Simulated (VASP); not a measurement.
# Lattice thermal conductivity of cubic boron arsenide from its elastic constants by Slack's formula

A heat spreader under a power transistor must carry heat sideways with only a small rise in temperature, and cubic boron arsenide, BAs, is a candidate. Can its lattice thermal conductivity near room temperature be estimated from elastic constants alone, and how far does it lie above the lowest value a solid of this stiffness could have?

The elastic constants and the volume are computed; the starting structure came from the Crystallography Open Database.

| quantity | symbol | value | unit | origin |
| --- | --- | --- | --- | --- |
| elastic constant C₁₁, ions relaxed, 0 K | $C_{11}$ | 266.0 | GPa | computed [1] |
| elastic constant C₁₂, ions relaxed, 0 K | $C_{12}$ | 64.83 | GPa | computed [1] |
| elastic constant C₄₄, ions relaxed, 0 K | $C_{44}$ | 144.2 | GPa | computed [1] |
| mean atomic mass | $\bar M$ | 42.866 | u | tabulated atomic mass (natural abundance) |
| volume an atom | $V_a$ | 13.971 | Å³ | computed [1] |
| atoms in the primitive cell | $n$ | 2 | – | from the cell |
| temperature of the measurement | $T$ | 300 | K | condition of the measurement |
| ratio of the two atomic masses | $M_1/M_2$ | 6.93 | – | from tabulated atomic masses |

[1] Computed: VASP 6.6.1, plane waves and PAW, Kohn-Sham DFT, PBE.

Constants: $u$ = 1.6605×10⁻²⁷ kg; $\hbar$ = 1.0546×10⁻³⁴ J s; $k_B$ = 1.3806×10⁻²³ J/K.

The runs behind the computed values (settings):

| task | program | k mesh | cutoff | occupations | volume an atom (Å³) |
| --- | --- | --- | --- | --- | --- |
| elastic | VASP | 8×8×8 | 500 eV | gaussian 0.05 eV | 13.971 |

## A student's solution (it contains one mistake)

I first average the elastic constants over directions:

$$K=\frac{C_{11}+2C_{12}}{3}=\frac{266.0+2\times64.83}{3}=131.9\ \text{GPa}$$

$$G_V=\frac{C_{11}-C_{12}+3C_{44}}{5}=\frac{266.0-64.83+3\times144.2}{5}=126.8\ \text{GPa}$$

$$G_R=\frac{5(C_{11}-C_{12})C_{44}}{4C_{44}+3(C_{11}-C_{12})}=\frac{1.450\times10^{5}}{1180}=122.9\ \text{GPa}$$

$$G=\frac{G_V+G_R}{2}=\frac{126.8+122.9}{2}=124.8\ \text{GPa}$$

The density and the sound velocities follow, with 1 GPa = $10^9$ Pa and 1 Å³ = $10^{-30}$ m³:

$$\rho=\frac{\bar M}{V_a}=\frac{42.866\times1.6605\times10^{-27}}{13.971\times10^{-30}}=5095\ \text{kg/m}^3$$

$$v_l=\sqrt{\frac{K+\frac43G}{\rho}}=\sqrt{\frac{298.3\times10^9}{5095}}=7652\ \text{m/s}$$

$$v_t=\sqrt{\frac{G}{\rho}}=\sqrt{\frac{124.8\times10^9}{5095}}=4949\ \text{m/s}$$

$$v_m=\left[\frac13\left(\frac1{7652^3}+\frac2{4949^3}\right)\right]^{-1/3}=5431\ \text{m/s}$$

The Debye temperature is

$$\Theta_D=\frac{\hbar v_m}{k_B}\left(\frac{6\pi^2}{V_a}\right)^{1/3}=7.639\times10^{-12}\times5431\times\left(4.239\times10^{30}\right)^{1/3}=671.4\ \text{K}$$

I estimate the Grüneisen parameter from Poisson's ratio:

$$\nu=\frac{3K-2G}{2(3K+G)}=\frac{146.1}{1041}=0.140$$

$$\gamma\approx\frac32\,\frac{1+\nu}{2-3\nu}=\frac{1.5\times1.140}{2-3\times0.140}=1.08$$

With mass in u and length in Å, the prefactor is

$$A=\frac{0.849\times3\times4^{1/3}}{20\pi^3\left(1-0.514/\gamma+0.228/\gamma^2\right)}\left(\frac{k_B}{\hbar}\right)^3\times1.6605\times10^{-27}\times10^{-10}$$

The bracket with $\gamma$ is 0.7195, the whole denominator 446.2 and $(k_B/\hbar)^3=2.244\times10^{33}$ in SI units, so $A=3.38\times10^{-6}$ W/(m K³ u Å). With $\delta=V_a^{1/3}$,

$$\kappa=\frac{A\bar M\delta\,\Theta_D^3}{\gamma^2T}=\frac{3.38\times10^{-6}\times42.866\times13.971^{1/3}\times671.4^3}{1.08^2\times300}=302\ \text{W/(m K)}$$

## Tutor's comments: which branches carry the heat

The work is sound as far as $A$. The last formula, however, does not contain the number of atoms in the cell. It would give a crystal with fifty atoms in its cell the same conductivity as one with a single atom, if mean mass, atomic volume, $\gamma$ and sound velocities agreed. That should have raised suspicion, since most branches of the complex crystal are optical and carry little heat.

Kinetic theory gives $\kappa=\frac13Cv\Lambda$. Near and above the Debye temperature, $C\propto k_B/\delta^3$, and umklapp scattering gives $\Lambda\propto Mv^2\delta/(\gamma^2k_BT)$. Hence $\kappa\propto Mv^3/(\delta^2\gamma^2T)$. Putting $v\propto k_B\Theta\delta/\hbar$ turns this into the law of Leibfried and Schlömann, here with Julian's prefactor:

$$\kappa=\frac{A\bar M\delta\,\Theta^3}{\gamma^2T}$$

Slack lets only the acoustic branches carry heat. Their cut-off is $\Theta_a=\Theta_Dn^{-1/3}$, and the length becomes that of the cell, $n^{1/3}\delta$:

$$\kappa=\frac{A\bar M\delta\,n^{1/3}\Theta_a^3}{\gamma^2T}=\frac{A\bar M\delta\,\Theta_D^3}{\gamma^2Tn^{2/3}}$$

The student used the Debye temperature of all $3n$ branches as if it were the acoustic cut-off. With $n=2$,

$$\kappa=\frac{3.38\times10^{-6}\times42.866\times13.971^{1/3}\times671.4^3}{1.08^2\times300\times2^{2/3}}=190\ \text{W/(m K)}$$

## The floor

The conductivity is least when every mode loses its energy within half a wavelength, $\Lambda=\pi v/\omega$. Giving each mode the classical heat capacity $k_B$ and summing over three Debye branches gives

$$\kappa_{\min}=\frac13\sum_i\int_0^{\omega_i}\frac{k_B\omega^2}{2\pi^2v_i^3}\,v_i\,\frac{\pi v_i}{\omega}\,d\omega,\qquad \omega_i=v_i\left(\frac{6\pi^2}{V_a}\right)^{1/3}$$

$$\kappa_{\min}=\frac12\left(\frac{\pi}{6}\right)^{1/3}k_BV_a^{-2/3}(v_l+2v_t)$$

$$\kappa_{\min}=5.564\times10^{-24}\times1.724\times10^{19}\times17550=1.68\ \text{W/(m K)}$$

At 300 K the modes do not all hold their classical heat capacity, so this high-temperature limit lies somewhat above the model's own value there.

| step | symbol | value | unit |
| --- | --- | --- | --- |
| bulk modulus (Voigt and Reuss coincide in a cubic crystal) | $K$ | 131.9 | GPa |
| Voigt shear modulus | $G_V$ | 126.8 | GPa |
| Reuss shear modulus | $G_R$ | 122.9 | GPa |
| Hill shear modulus | $G$ | 124.8 | GPa |
| density | $\rho$ | 5095 | kg/m³ |
| longitudinal sound velocity of the polycrystal | $v_l$ | 7652 | m/s |
| transverse sound velocity | $v_t$ | 4949 | m/s |
| Debye mean velocity | $v_m$ | 5431 | m/s |
| Debye temperature from the elastic constants | $\Theta_D$ | 671.4 | K |
| Poisson's ratio | $\nu$ | 0.140 | – |
| Grüneisen parameter estimated from Poisson's ratio | $\gamma$ | 1.08 | – |
| prefactor with mass in u and length in Å | $A$ | 3.38×10⁻⁶ | W/(m K³ u Å) |
| lattice thermal conductivity | $\kappa$ | 190 | W/(m K) |
| minimum conductivity, high-temperature limit | $\kappa_{\min}$ | 1.68 | W/(m K) |

## Against the measured crystal

| quantity | model | reference value | unit | model less reference |
| --- | --- | --- | --- | --- |
| lattice thermal conductivity, against measurement (natural-boron BAs, isotropic) | 190 | 1160 (a) | W/(m K) | −970 (factor 0.16) |

(a) Measured: "Boron isotope effect on the thermal conductivity of boron arsenide single crystals" (2019, arXiv:1910.02152); 300 K; time-domain thermoreflectance; CVT-grown single crystal with natural boron, earlier work; Value from earlier work cited for comparison; natural boron isotope mix, so the calculation needs isotope scattering; room temperature.; stated uncertainty 11 %.

The reference is a time-domain thermoreflectance measurement at 300 K on a single crystal with natural boron, cited from earlier work in a paper on the isotope effect. The estimate is too low by a factor of about six, where a factor of two is the usual standard of the formula; the stated uncertainty of 11 % cannot matter. The student's wrong value lies nearer to the measurement, but only because an error upwards offsets part of a larger one downwards.

Several omissions have the wrong sign to explain the miss. Isotope, defect and four-phonon scattering would all lower the estimate, as would a lower cut-off for flattened transverse branches.

The functional, PBE, tends to make crystals too soft. Since $\kappa\propto\Theta_D^3$ and $\Theta_D$ goes as the square root of stiffness, a stiffness 10 % too low costs about 15 % in $\kappa$. That has the right sign but is far too small.

The weakest input is $\gamma$, which rests on an empirical correlation. With $\kappa$ going roughly as $\gamma^{-2}$, an error of 30 % could account for a factor of two. For a factor of six, $\gamma^{-2}$ alone would call for $\gamma$ divided by $\sqrt6$, less than half the estimate. The true demand is stricter still, because the bracket in $A$ grows when $\gamma$ is made so small.

## Scattering that energy conservation forbids

The mass ratio of 6.93 points to a likely main cause. In a diatomic chain with equal springs, only one kind of atom moves in each mode at the zone boundary, so the frequencies there go as $m^{-1/2}$. The bottom of the optical branch then lies at $\sqrt{6.93}$, about 2.6, times the top of the acoustic branch. Two acoustic phonons together reach at most twice that top and cannot merge into an optical one. The real crystal is not a chain, but it does have a wide gap, and its acoustic branches also run close together, which hinders processes among acoustic phonons.

Slack's formula knows nothing of either restriction. It scales the scattering only with mass, velocity, atomic spacing, $\gamma$ and temperature, and so makes no allowance for processes that energy conservation forbids in this crystal. Both restrictions lengthen the mean free path and have the right sign to explain the miss, but the estimate cannot tell how much each contributes. Some of the miss may also come from the temperature: 300 K is well below $\Theta_D$, where umklapp processes begin to freeze out and $\kappa$ rises faster than $1/T$.

The formula thus places BAs about 110 times above its floor, while the measured crystal stands about 700 times above it. For this compound the estimate shows a good conductor of heat but misses an exceptional one, and it should not be used to size a heat spreader.

## A neighbouring quantity

The same law gives the change of conductivity with pressure, from elastic constants computed at smaller volumes. If $\gamma$ changes little, stiffening should raise $\kappa$ through the cube of the Debye temperature. A measurement under pressure would test whether stiffness governs the heat flow in BAs, or whether shifts in the allowed phonon processes override it.

Measured cost of this study's runs, whether or not they are used above (VASP, PBE, BAs, 2 atoms, k-mesh 8×8×8), all on 2 MPI ranks of Intel Xeon Platinum 8375C at 2.90GHz (Ice Lake), shared host:

| run | cutoff | runs | wall time |
| --- | --- | --- | --- |
| cell relaxation | 420 eV | 2 | 2.4 to 4.4 s each |
| finite displacements and strains | 500 eV | 1 | 1.9 min |
